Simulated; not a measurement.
# Effective band structure of ThPb3

How much of the parent's band structure survives the superstructure in ThPb3?

Main program and level: unnamed code; DFT, LDA+U, plane-wave PAW, default files, scalar-relativistic, in the first sound run; inputs show where later runs differ.

### Step 1. Set-up

Symmetry: Pm-3m, No. 221, cubic system. The conventional cell has a = 4.855 Å, b = 4.855 Å, c = 4.855 Å, α = 90.00°, β = 90.00°, γ = 90.00°. Th has 12 Pb at 3.43 Å nearest. Nearest to Pb lie 8 Pb at 3.43 Å and 4 Th at 3.43 Å. Farther neighbours are not listed.

### Step 2. Effective bands

The supercell folds the bands of 4 small cells together. Projecting each state on the small cell's wave vectors undoes that and gives the initial-state part of what angle-resolved photoemission maps, without matrix elements.

Contents of input.yaml:

```yaml
crystal:
  lattice:
    - [4.855, 0.0, 0.0]
    - [0.0, 4.855, 0.0]
    - [0.0, 0.0, 4.855]
  atoms:
    - { symbol: Th, position: [0.0, 0.0, 0.0] }
    - { symbol: Pb, position: [0.5, 0.5, 0.0] }
    - { symbol: Pb, position: [0.5, 0.0, 0.5] }
    - { symbol: Pb, position: [0.0, 0.5, 0.5] }
kpoints:
  mp_grid: { grid: [8, 8, 8] }
  band_path:
    path:
      - [[0.0, 0.0, 0.0], [0.0, 0.5, 0.0], [0.5, 0.5, 0.0], [0.0, 0.0, 0.0], [0.5, 0.5, 0.5], [0.0, 0.5, 0.0]]
      - [[0.5, 0.5, 0.5], [0.5, 0.5, 0.0]]
    npoints: 8
scf:
  occupations: { method: fermi_dirac, width: 0.05 }
  n_extra_bands: 10
hamiltonian:
  xc: lda
  pseudopotentials: { kind: paw }
  hubbard: [{ species: Th, l: f, u_eff: 6 }]
output:
  forces: true
  stress: true
  dos:
    projected: true
    de: 0.05
    e_range: [-30, 12]
    nscf_kmesh: { grid: [10, 10, 10] }
  fatbands: true
  eigenstates:
    kpoints:
      - [0.0, 0.0, 0.0]
      - [0.0, 0.08333333, 0.0]
      - [0.0, 0.16666667, 0.0]
      - [0.0, 0.25, 0.0]
      - [0.0, 0.33333333, 0.0]
      - [0.0, 0.41666667, 0.0]
      # [... 44 more points ...]
      - [0.16666667, 0.0, 0.0]
      - [0.08333333, 0.0, 0.0]
    e_range: [-9.0, 4.0]
    unfold: { supercell_matrix: [[-1, 1, 1], [1, -1, 1], [1, 1, -1]] }
```

Command:

```console
$ dft run input.yaml --threads 4 --pin off --max-ram 10240MiB --backend cpu --events-out ev --progress --plain --runs-dir out
```

Numbers of over 12 decimals in the logs are rounded to 6 here.

The program printed:

```text
Th: projections on atomic orbitals take those of the free atom [Xe 4f14 5d10] 5f0 6s2 6p6 6d2 7s2, of charge +0.00 (hamiltonian.pseudopotentials.projection_atoms); the dataset's partial waves leave at most 9.8e-5 of an orbital's norm unspanned inside its sphere
Pb: projections on atomic orbitals take those of the free atom [Xe 4f14] 5d10 6s2 6p2, of charge +0.00 (hamiltonian.pseudopotentials.projection_atoms); the dataset's partial waves leave at most 2.1e-5 of an orbital's norm unspanned inside its sphere
scf.n_extra_bands = 10 over 27 filled bands (N_el = 54.0): the run solves 37 bands
Engine: dft, x86_64-unknown-linux-gnu
Pseudopotentials: kind: paw
Pseudopotential: Th, paw, valence charge 12, recommended cutoff 420 eV (normal), Th.paw
Pseudopotential: Pb, paw, valence charge 14, recommended cutoff 420 eV (normal), Pb.paw
Functional definition: SPW92
  exchange = slater_x
  correlation = pw_c
Crystal: 4 atoms, lattice volume = 114.437 Å³
Basis set: ecut = 420 eV, 2205 PW (Γ)
Bands: 37, of which v1, the nominal top of the filled ones, is band 27 counted from 1 (26 counted from 0)
Symmetry: 48 space group operations
Space group: Pm-3m (ITA 221), of the structure as read, at distance tolerance 4.9e-5 Å
k-points: 35 of 512
Non-local potential: Th, projectors of the file, l = 0: 3, l = 1: 2, l = 2: 2, l = 3: 3
Non-local potential: Pb, projectors of the file, l = 0: 2, l = 1: 2, l = 2: 2, l = 3: 2
PAW form: soft (Blöchl's): semilocal exchange-correlation on the pseudo side does not see the compensation charge
PAW frozen core: Th, regenerated for the run's functional, and the local potential with it (the file was generated under x = pbe(κ = 0.804, μ = 0.219515), c = pbe(β = 0.066725))
PAW frozen core: Pb, regenerated for the run's functional, and the local potential with it (the file was generated under x = pbe(κ = 0.804, μ = 0.219515), c = pbe(β = 0.066725))
PAW one-centre angular grid: Th, 590 points (default); XC on 64 Gauss nodes
PAW one-centre angular grid: Pb, 590 points (default); XC on 64 Gauss nodes
Initial density: superposition of atomic densities (chi_scale 0.1, normalization cell, long waves kept (reshape's long-wave potential 0.00 eV rms))
Initial wavefunctions: pseudopotential atomic-orbital guess
Functional: x = slater, c = lda
SCF iter   1: F=—  HF=-47680.891622 eV  |F-HF|=—  |Δ(HF+E_count)|=         —  Δρ=3.89e-2  dr2=4.95e0  ethr=3.10e-3  ⟨swp⟩=6.2  Hψ=5612  notcnv=0
preconditioner: auto → Kerker (q_TF=auto, 2.407 Å⁻¹)  [metal: Δε(μ)=0.020 eV  Ē_g=14.398 eV  σ=0.050 eV  W_gap=0.10  n_scr=26 (ndim 8)  ℏωp=25.0 eV  f_vac=0.000  D(μ)=2.94/eV (n_scr^D=18)]
SCF iter   2: F=—  HF=-47679.865118 eV  |F-HF|=—  |Δ(HF+E_count)|=    1.03e0  Δρ=1.99e-2  dr2=1.37e0  ethr=3.10e-3  ⟨swp⟩=3.5  Hψ=2673  notcnv=0  defer=74
SCF iter   3: F=—  HF=-47679.502054 eV  |F-HF|=—  |Δ(HF+E_count)|=   3.63e-1  Δρ=5.32e-3  dr2=7.83e-2  ethr=2.54e-3  ⟨swp⟩=3.9  Hψ=2643  notcnv=0  defer=74
SCF iter   4: F=—  HF=-47679.479881 eV  |F-HF|=—  |Δ(HF+E_count)|=   2.22e-2  Δρ=1.10e-3  dr2=2.83e-3  ethr=1.45e-4  ⟨swp⟩=3.0  Hψ=2057  notcnv=0  defer=100
SCF iter   5: F=—  HF=-47679.479291 eV  |F-HF|=—  |Δ(HF+E_count)|=   5.90e-4  Δρ=4.13e-4  dr2=5.12e-4  ethr=5.24e-6  ⟨swp⟩=2.4  Hψ=1706  notcnv=0  defer=100
SCF iter   6: F=—  HF=-47679.479148 eV  |F-HF|=—  |Δ(HF+E_count)|=   1.43e-4  Δρ=8.30e-5  dr2=1.19e-5  ethr=9.49e-7  ⟨swp⟩=2.0  Hψ=1462  notcnv=0  defer=100
SCF iter   7: F=—  HF=-47679.479151 eV  |F-HF|=—  |Δ(HF+E_count)|=   3.53e-6  Δρ=2.58e-5  dr2=8.81e-7  ethr=2.21e-8  ⟨swp⟩=2.5  Hψ=1920  notcnv=0  defer=100
SCF iter   8: F=-47679.479151 eV  HF=-47679.479151 eV  |F-HF|=1.45e-8  |Δ(HF+E_count)|=   1.27e-7  Δρ=6.09e-6  dr2=3.27e-8  ethr=1.85e-10  ⟨swp⟩=12.1  Hψ=7149  notcnv=0
SCF 1 converged in 8 iterations: F = -47679.479151 eV  dr2 = 3.27e-8
  greatest PAW one-centre occupation: 0.981 electrons in one spin orbital (limit 2), on the Th atom at site 0 (counted from 0), in its partial waves of l = 0
NSCF: frozen V_eff on 50 k-points
NSCF: frozen V_eff on 56 k-points
[...]
SCF converged after 8 iterations
Free energy (F): -47679.479151 eV
Harris-Foulkes:  -47679.479151 eV  (|F-HF|=1.45e-8)
Internal energy: -47679.452867 eV  (E = F + TS)
E sigma→0 (E₀):  -47679.466009 eV
Entropy (-TS):   -0.026285 eV (-6.571 meV/atom)
Fermi energy:    13.401777 eV
--- Per-component energies (eV) ---
  E_band       = -53.139831
  E_kinetic    = 1099.310519
  E_local      = -3243.795909  (includes V_loc(G=0)·N_el)
  E_nonlocal   = 1216.155143
  E_hartree    = 1260.670107
  E_xc         = -1046.387541
  E_vxc        = -583.153760  (∫ρ·V_xc dr)
  E_hubbard    = 0.605800  (on-site DFT+U / exact-exchange correction)
  E_vhub       = 0.595159  (the Hubbard potential's part of the band-sum identity)
  E_paw        = -41999.359016  (= ΣΔE_a)
  E_vpaw       = -1063.599164  (= ΣTr[D̂ρ^β])
  E_aug_tail   = 0.000137  (compensation charges beyond the density's cutoff)
  E_ewald      = -4966.659845
  E_core_change = 0.007738  (= ΣΔE_core)
  E_smearing   = -0.026285  (= −TS)
  E_closure    = 0.000000  (closes the sum)
  Σ components = -47679.479151   (vs F -47679.479151, Δ=0.00e0)
--- Forces (eV/Å), atoms counted from 1 ---
  atom   1  Th     0.00000000     0.00000000     0.00000000
  atom   2  Pb    -0.00000000     0.00000000     0.00000000
  atom   3  Pb    -0.00000000    -0.00000000    -0.00000000
  atom   4  Pb     0.00000000    -0.00000000    -0.00000000
  max |Σ_I F_I| component: 1.07e-28 eV/Å
--- Stress (GPa, compression-positive) ---
        0.094879      -0.000000      -0.000000
        0.000000       0.094879       0.000000
        0.000000       0.000000       0.094879
  P = ⅓ Tr σ = 0.0949 GPa (0.949 kbar)
--- Band table (eV; the first three rows and the last of 35) ---
  k-point 0: bands = [... 23 lower, 10.7471, 10.7471, 14.2646, 14.2646, 14.3300, 14.3300, 14.3300, 14.3603, ... 6 higher]
  k-point 1: bands = [... 23 lower, 10.7204, 10.8925, 13.0051, 13.6147, 13.6147, 14.3346, 14.3652, 15.2874, ... 6 higher]
  k-point 2: bands = [... 23 lower, 10.6203, 11.3178, 11.9134, 13.2751, 13.2751, 14.3460, 14.5377, 16.0651, ... 6 higher]
  k-point 34: bands = [... 23 lower, 10.4945, 10.4945, 10.4945, 14.4687, 15.3850, 15.3850, 16.0811, 16.0811, ... 6 higher]
Occupation matrices written to <dir>
```

Wall time 6.2 s (4 threads of Intel Xeon Platinum 8559C (Emerald Rapids), shared host); peak memory 0.8 GiB; 23 s of CPU time.

Reading the cycles: dr2 is the Hartree energy of the density residual (eV), the measure of convergence; HF is the Harris–Foulkes estimate of the energy, which meets the free energy F at convergence.

This step gave:

```yaml
free_energy: -47679.4792 eV
energy_at_zero_smearing: -47679.4660 eV
smearing_term_ts: 0.02628 eV
fermi_energy: 13.40 eV
symmetry_operations: 48
pressure: 0.09488 GPa
zero_of_energy: Fermi level
share_of_occupied_states_in_no_projected_shell: 0.0025 of the occupied states in the window
dos_at_the_fermi_level: 2.649 states/eV/cell
```

A(k,E), total over k along the path and E. Zero: Fermi level.

Values in eV⁻¹, 12 rows by 16 columns, each cell a mean:
```
0.31 0.88 0.48 0.11 0.60 0.49 0.53 0.69 0.46 0.43 0.17 1.02 1.04 0.49 0.48 0.38
0.32 0.37 0.28 0.70 0.51 0.52 0.31 0.62 0.43 0.36 0.71 0.84 0.68 0.26 0.20 0.63
0.51 0.58 0.86 1.56 0.47 0.21 0.50 0.41 0.41 0.52 0.30 0.17 0.25 0.35 0.36 1.00
0.09 0.23 0.70 0.31 0.35 0.32 0.54 0.22 0.10 0.07 0.13 0.01 0.07 0.35 0.56 0.40
0.02 0.17 0.25 0.03 0.21 0.20 0.18 0.08 0.04 0.07 0.21 0.01 0.02 0.22 0.20 0.15
0.12 0.07 0.33 0.78 0.94 1.02 0.37 0.16 0.09 0.09 0.24 0.06 0.11 0.52 0.43 0.74
0.04 0.10 0.06 0.16 0.33 0.15 0.01 0.09 0.06 0.04 0.11 0.73 0.73 0.78 0.82 0.29
0.00 0.00 0.00 0.01 0.01 0.16 0.13 0.04 0.00 0.01 0.07 0.14 0.20 0.02 0.01 0.01
0.00 0.00 0.00 0.01 0.01 0.01 0.09 0.00 0.00 0.00 0.00 0.02 0.01 0.01 0.01 0.01
0.00 0.00 0.00 0.02 0.01 0.01 0.00 0.00 0.00 0.00 0.00 0.00 0.01 0.02 0.12 0.02
0.01 0.00 0.09 0.59 0.45 0.06 0.01 0.01 0.02 0.02 0.00 0.00 0.01 0.37 0.40 0.57
0.00 0.01 0.41 0.03 0.11 0.57 0.34 0.03 0.00 0.00 0.02 0.15 0.58 0.10 0.06 0.04
```
Columns: k along the path (Å⁻¹) from 0 to 5.81 (not evenly spaced); rows upwards: E (eV) from -8.71 to 3.23.

Electronic bands along the path, in eV, zero at the Fermi level; # counts the bands kept:

| point | #5 | #6 | #7 | #8 | #9 | #10 | #11 | #12 |
| --- | --- | --- | --- | --- | --- | --- | --- | --- |
| Γ | -2.67 | -2.67 | 0.85 | 0.85 | 0.91 | 0.91 | 0.91 | 0.94 |
| halfway | -2.80 | -2.10 | -1.50 | -0.14 | -0.14 | 0.93 | 1.12 | 2.65 |
| X | -3.00 | -2.52 | -1.06 | -0.05 | -0.05 | 0.84 | 0.95 | 1.65 |
| halfway | -2.62 | -1.98 | -1.41 | -1.27 | 0.29 | 0.82 | 1.21 | 2.78 |
| M | -2.04 | -2.04 | -1.25 | 0.13 | 0.24 | 0.24 | 1.15 | 1.26 |
| halfway | -2.63 | -2.50 | -1.21 | -0.31 | -0.14 | 1.05 | 1.37 | 1.82 |
| Γ | -2.67 | -2.67 | 0.85 | 0.85 | 0.91 | 0.91 | 0.91 | 0.94 |
| halfway | -2.37 | -2.37 | -0.86 | -0.20 | -0.20 | 1.50 | 1.50 | 1.54 |
| R | -2.92 | -2.92 | -2.92 | 1.05 | 1.97 | 1.97 | 2.66 | 2.66 |
| halfway | -3.42 | -2.88 | -1.55 | -0.20 | 0.57 | 1.32 | 1.73 | 2.75 |
| X | -3.00 | -2.52 | -1.06 | -0.05 | -0.05 | 0.84 | 0.95 | 1.65 |
| jump to R | -2.92 | -2.92 | -2.92 | 1.05 | 1.97 | 1.97 | 2.66 | 2.66 |
| halfway | -3.46 | -2.58 | -2.58 | 1.33 | 1.33 | 1.42 | 1.47 | 2.49 |
| M | -2.04 | -2.04 | -1.25 | 0.13 | 0.24 | 0.24 | 1.15 | 1.26 |

Of the projections kept (Th s, Th d, Th f, Pb s, Pb p, not projected), the largest for each band there; the rest of the weight can lie on other orbitals:

| point | #5 | #6 | #7 | #8 | #9 | #10 | #11 | #12 |
| --- | --- | --- | --- | --- | --- | --- | --- | --- |
| Γ | Pb p 0.94 | Pb p 0.94 | Th d 0.79 | Th d 0.79 | Th d 0.97 | Th d 0.97 | Th d 0.97 | Pb p 0.68 |
| X | Pb p 0.58 | Th d 0.65 | Pb p 0.37 | Pb p 0.85 | Pb p 0.85 | Pb p 0.58 | Th d 0.97 | Th d 0.85 |
| M | Th d 0.56 | Th d 0.56 | Pb p 0.75 | Pb p 0.90 | Pb p 0.71 | Pb p 0.71 | Th d 0.85 | Th d 0.70 |
| Γ | Pb p 0.94 | Pb p 0.94 | Th d 0.79 | Th d 0.79 | Th d 0.97 | Th d 0.97 | Th d 0.97 | Pb p 0.68 |
| R | Pb p 0.92 | Pb p 0.92 | Pb p 0.92 | Th s 0.97 | Th d 0.99 | Th d 0.99 | Th d 0.76 | Th d 0.76 |
| X | Pb p 0.58 | Th d 0.65 | Pb p 0.37 | Pb p 0.85 | Pb p 0.85 | Pb p 0.58 | Th d 0.97 | Th d 0.85 |

Peaks of A(k,E) at the labelled points: for each region the eleven nearest the zero at most, each over 6 % of that point's highest, and the highest may be left out; weight and spread sum the levels within three half widths or 0.3 eV, so near peaks share levels. Peaks of the spectral function, the first 40 of 43 rows:

| point | weight on | E (eV) | A (1/eV) | weight near the peak | rms spread of levels (eV) |
| --- | --- | --- | --- | --- | --- |
| Γ | total | -2.68 | 0.833 | 0.132 | 0 |
| Γ | total | 0.9 | 4.677 | 0.893 | 0.03 |
| Γ | total | 1.64 | 1.077 | 0.168 | 0 |
| X | total | -7.2 | 4.195 | 0.662 | 0 |
| X | total | -2.68 | 6.021 | 0.956 | 0 |
| X | total | 0.92 | 11.38 | 2.369 | 0.038 |
| X | total | 1.64 | 1.798 | 0.277 | 0 |
| U | total | -2.62 | 4.887 | 1.32 | 0.061 |
| U | total | -2.52 | 4.584 | 1.32 | 0.061 |
| U | total | -1.22 | 0.351 | 0.052 | 0 |
| U | total | -0.3 | 0.907 | 0.379 | 0.078 |
| U | total | -0.14 | 1.678 | 0.379 | 0.078 |
| U | total | 1.04 | 0.977 | 0.14 | 0 |
| U | total | 1.36 | 3.749 | 0.59 | 0 |
| U | total | 1.82 | 0.788 | 0.115 | 0 |
| U | total | 2.84 | 1.072 | 0.493 | 0.086 |
| U | total | 2.98 | 1.578 | 0.493 | 0.086 |
| U | total | 3.06 | 1.611 | 0.719 | 0.189 |
| K | total | -2.62 | 4.887 | 1.32 | 0.061 |
| K | total | -2.52 | 4.584 | 1.32 | 0.061 |
| K | total | -1.22 | 0.351 | 0.052 | 0 |
| K | total | -0.3 | 0.907 | 0.379 | 0.078 |
| K | total | -0.14 | 1.678 | 0.379 | 0.078 |
| K | total | 1.04 | 0.977 | 0.14 | 0 |
| K | total | 1.36 | 3.749 | 0.59 | 0 |
| K | total | 1.82 | 0.788 | 0.115 | 0 |
| K | total | 2.84 | 1.072 | 0.493 | 0.086 |
| K | total | 2.98 | 1.578 | 0.493 | 0.086 |
| K | total | 3.06 | 1.611 | 0.719 | 0.189 |
| L | total | -4.68 | 1.597 | 0.25 | 0 |
| L | total | -2.92 | 4.679 | 0.75 | 0 |
| L | total | 1.04 | 1.58 | 0.25 | 0 |
| L | total | 1.96 | 3.216 | 0.5 | 0 |
| L | total | 2.66 | 5.184 | 1.5 | 0.084 |
| L | total | 2.82 | 5.114 | 1.5 | 0.084 |
| W | total | -6.78 | 3.097 | 0.5 | 0 |
| W | total | -3 | 5.698 | 0.911 | 0 |
| W | total | -2.52 | 2.868 | 0.453 | 0 |
| W | total | -1.06 | 1 | 0.158 | 0 |
| W | total | -0.06 | 3.819 | 0.607 | 0 |

The DOS has structure finer than the step of the table below, so its rows give means over 1 eV, whole bins alone (the curve runs from -20.6 to 2.98 eV). Peaks (eV: height): total -19.0: 30.6, -16.8: 116; Pb 6p -2.7: 3.16, -1.4: 2.08, -0.4: 1.76, 0.2: 2.40; Pb 6s -10.1: 0.931, -8.7: 3.11, -1.4: 0.444; Th 6d 1.2: 2.31, 1.7: 2.38, 1.9: 2.44, 2.8: 1.64; Th 7s -4.0: 0.227, 1.4: 0.200, 1.9: 0.271, 2.8: 0.138.

The DOS by E, zero at the Fermi level; means over each step; 7 of 9 lines; values in states/eV/cell:

| E (eV) | total | Pb 6p | Pb 6s | Th 6d | Th 7s | Th 5f | Th 7p |
| --- | --- | --- | --- | --- | --- | --- | --- |
| -20 | 0 | 0 | 0 | 0 | 0 | 0 | 0 |
| -19 | 6.00 | 0.193 | 0.0322 | 0.00472 | 0.00345 | 2.3e-4 | 0 |
| -18 | 0 | 0 | 0 | 0 | 0 | 0 | 0 |
| -17 | 30.0 | 0.0494 | 0.0174 | 0.0510 | 0.0113 | 0.00643 | 0.163 |
| -16 | 0 | 0 | 0 | 0 | 0 | 0 | 0 |
| -15 | 0 | 0 | 0 | 0 | 0 | 0 | 0 |
| -14 | 0 | 0 | 0 | 0 | 0 | 0 | 0 |
| -13 | 0 | 0 | 0 | 0 | 0 | 0 | 0 |
| -12 | 0.0281 | 0.00140 | 0.0178 | 2.3e-5 | 0.00869 | 0 | 1.3e-4 |
| -11 | 0.533 | 0.0838 | 0.338 | 0.00749 | 0.0919 | 1.3e-4 | 0.00965 |
| -10 | 1.19 | 0.239 | 0.782 | 0.0843 | 0.0465 | 5.7e-4 | 0.0296 |
| -9 | 1.81 | 0.249 | 1.29 | 0.172 | 0.0478 | 0.00493 | 0.0272 |
| -8 | 1.83 | 0.190 | 1.40 | 0.191 | 0.0105 | 0.0114 | 0.0155 |
| -7 | 0.610 | 0.0276 | 0.513 | 0.0565 | 5.8e-4 | 0.00674 | 0.00127 |
| -6 | 0 | 0 | 0 | 0 | 0 | 0 | 0 |
| -5 | 0.0433 | 0.0268 | 0.00102 | 0.00709 | 0.00726 | 1.0e-4 | 1.6e-4 |
| -4 | 1.29 | 0.866 | 0.0675 | 0.175 | 0.142 | 0.0102 | 0.00870 |
| -3 | 2.90 | 1.92 | 0.0963 | 0.705 | 0.0646 | 0.0199 | 0.0453 |
| -2 | 2.77 | 1.59 | 0.176 | 0.852 | 0.0489 | 0.0374 | 0.0262 |
| -1 | 1.69 | 0.907 | 0.158 | 0.498 | 0.0405 | 0.0516 | 0.01000 |
| 0 | 2.66 | 1.32 | 0.229 | 0.829 | 0.0603 | 0.151 | 0.0157 |
| 1 | 3.19 | 1.00 | 0.196 | 1.64 | 0.101 | 0.158 | 0.00683 |
| 2 | 3.79 | 0.988 | 0.250 | 1.75 | 0.191 | 0.442 | 0.00787 |

Sums over each group's atoms; a table of it gives point samples, which can step over narrow peaks. The DOS of the group by E, zero at the Fermi level; 7 of 8 lines; values in states/eV:

| E (eV) | Pb2: Pb 6p | Pb2: Pb 6s | Th1: Th 6d | Th1: Th 7s | Th1: Th 5f | Th1: Th 7p | Pb2: Pb 5d |
| --- | --- | --- | --- | --- | --- | --- | --- |
| -20 | 0 | 0 | 0 | 0 | 0 | 0 | 0 |
| -19 | 0.499 | 0.0365 | 0.0108 | 0.00515 | 5.7e-4 | 0 | 0.383 |
| -18 | 0 | 0 | 0 | 0 | 0 | 0 | 0 |
| -17 | 0.126 | 0.0528 | 0.0921 | 0.0320 | 0.0114 | 0.120 | 48.5 |
| -16 | 0 | 0 | 0 | 0 | 0 | 0 | 0 |
| -15 | 0 | 0 | 0 | 0 | 0 | 0 | 0 |
| -14 | 0 | 0 | 0 | 0 | 0 | 0 | 0 |
| -13 | 0 | 0 | 0 | 0 | 0 | 0 | 0 |
| -12 | 0 | 0 | 0 | 0 | 0 | 0 | 0 |
| -11 | 0.0816 | 0.335 | 0.00548 | 0.0986 | 1.2e-4 | 0.00904 | 7.8e-4 |
| -10 | 0.278 | 0.890 | 0.0861 | 0.0432 | 7.1e-4 | 0.0372 | 0.00412 |
| -9 | 0.204 | 0.811 | 0.0958 | 0.0587 | 0.00245 | 0.0177 | 0.00651 |
| -8 | 0.184 | 1.33 | 0.186 | 0.00974 | 0.0115 | 0.0125 | 0.0102 |
| -7 | 0.0120 | 0.431 | 0.0298 | 9.3e-5 | 0.00767 | 3.4e-4 | 0.00189 |
| -6 | 0 | 0 | 0 | 0 | 0 | 0 | 0 |
| -5 | 0 | 0 | 0 | 0 | 0 | 0 | 0 |
| -4 | 1.27 | 0.0918 | 0.234 | 0.205 | 0.0147 | 0.0121 | 0.00591 |
| -3 | 1.66 | 0.0948 | 0.553 | 0.0494 | 0.0161 | 0.0335 | 0.0102 |
| -2 | 1.59 | 0.161 | 0.900 | 0.0393 | 0.0397 | 0.0258 | 0.0151 |
| -1 | 0.410 | 0.0626 | 0.219 | 0.00905 | 0.0266 | 0.00582 | 0.00377 |
| 0 | 1.44 | 0.216 | 0.857 | 0.0413 | 0.167 | 0.0165 | 0.0131 |
| 1 | 0.921 | 0.198 | 1.75 | 0.0733 | 0.154 | 0.00623 | 0.0154 |
| 2 | 0.919 | 0.312 | 1.89 | 0.225 | 0.390 | 0.00964 | 0.0165 |

Simulated valence spectra by photon energy, shown to 13 eV, since a deeper line would dwarf them at some energies; the 100 % can be that line's tail at the edge; this run's widths, added to any smearing of the DOS itself: Gaussian 0.1 eV, Lorentzian 0.1 eV plus 0.08 an eV of depth. The intensity by binding energy, zero at the Fermi level; values in % of the maximum within 13 eV:

| binding energy (eV) | 21.2 eV | 60 eV | 400 eV | 1486.7 eV | 5414.7 eV |
| --- | --- | --- | --- | --- | --- |
| -1 | 1.55 | 5.88 | 4.03 | 6.73 | 5.43 |
| 0 | 31.7 | 29.0 | 38.1 | 43.0 | 36.6 |
| 1 | 31.4 | 25.1 | 33.4 | 40.0 | 37.5 |
| 2 | 76.4 | 45.8 | 62.4 | 79.9 | 80.8 |
| 3 | 69.7 | 39.0 | 55.1 | 71.0 | 75.7 |
| 4 | 32.1 | 23.1 | 33.5 | 40.8 | 43.5 |
| 5 | 4.56 | 13.3 | 11.4 | 16.9 | 14.9 |
| 6 | 2.75 | 14.8 | 14.1 | 19.3 | 17.0 |
| 7 | 7.65 | 20.7 | 42.9 | 40.8 | 42.9 |
| 8 | 18.0 | 29.9 | 86.0 | 74.4 | 83.7 |
| 9 | 16.9 | 33.9 | 79.6 | 73.7 | 80.6 |
| 10 | 11.6 | 38.0 | 59.9 | 64.4 | 65.1 |
| 11 | 4.77 | 47.3 | 43.6 | 60.4 | 52.8 |
| 12 | - | 66.0 | 36.8 | 69.3 | 52.0 |

Maxima picked by a test of local sharpness, so broad peaks and shoulders can be missing; peaks within 0.45 eV of a curve's cut are left out. Valence peaks, by row:

| photon energy (eV) | binding energy (eV) | height (% of the maximum within 13 eV) | main shell | its share (%) |
| --- | --- | --- | --- | --- |
| 21.2 | 8.55 | 21.36 | Th 6d | 38.9 |
| 21.2 | 2.65 | 100 | Pb 6p | 52.78 |
| 21.2 | 1.5 | 74.91 | Pb 6p | 49.63 |
| 21.2 | 0.45 | 73.58 | Th 6d | 49.32 |
| 60 | 16.85 | 2868 | Pb 5d | 99.56 |
| 60 | 8.7 | 34.43 | Pb 5d | 75.01 |
| 60 | 2.6 | 53.68 | Th 6d | 45.67 |
| 60 | 1.45 | 47.21 | Th 6d | 39.04 |
| 60 | 0.45 | 53.86 | Th 6d | 35.52 |
| 400 | 16.85 | 1253 | Pb 5d | 98.47 |
| 400 | 8.55 | 100 | Pb 6s | 79.09 |
| 400 | 2.65 | 70.31 | Pb 6p | 52.28 |
| 400 | 1.5 | 73.55 | Pb 6p | 35.22 |
| 400 | 0.45 | 80.01 | Th 5f | 29.46 |
| 1487 | 16.85 | 2790 | Pb 5d | 99.24 |
| 1487 | 8.55 | 86.35 | Pb 6s | 56.29 |
| 1487 | 2.65 | 95.39 | Pb 6p | 41.93 |
| 1487 | 1.5 | 85.22 | Pb 6p | 33.06 |
| 1487 | 0.45 | 88.96 | Th 6d | 32.13 |
| 5415 | 16.85 | 1910 | Pb 5d | 98.37 |
| 5415 | 8.55 | 97.95 | Pb 6s | 69.16 |
| 5415 | 2.65 | 100 | Pb 6p | 55.04 |
| 5415 | 1.5 | 86.3 | Pb 6p | 44.94 |
| 5415 | 0.45 | 82.38 | Pb 6p | 42.38 |

Sums over each group's atoms; left-over states aren't shared out by site. Site centres, by row:

| group | element | shell | occupied states | centre of occupied part (eV) | centre up to the window's top (eV) |
| --- | --- | --- | --- | --- | --- |
| Th1 | Th | 7s | 0.557 | -5.932 | -2.775 |
| Th1 | Th | 6p | 5.605 | -19.08 | -19.08 |
| Th1 | Th | 7p | 0.3425 | -10.94 | -9.988 |
| Th1 | Th | 6d | 3.147 | -3.316 | -0.4459 |
| Th1 | Th | 5f | 0.2031 | -2.65 | 1.827 |
| Pb2 | Pb | 6s | 4.985 | -8.039 | -6.88 |
| Pb2 | Pb | 6p | 6.906 | -3.659 | -1.947 |
| Pb2 | Pb | 5d | 29.93 | -16.84 | -16.81 |

[end of part 1 of 2]

[Logs are printed without paths, hosts, clocks, repeated set-up lines and the standing remarks that a program may print on its own settings, such as how far it seeks lower states.]

[Hosts, paths, dates, database ids (printed as entryN), source tags and the programs' standing remarks are cut or masked in the printed files.]

[Maps of the electrostatic potential energy from the program leave out the sawtooth potential of an applied field or a dipole correction, so their vacuum need not be flat; work functions include it.]
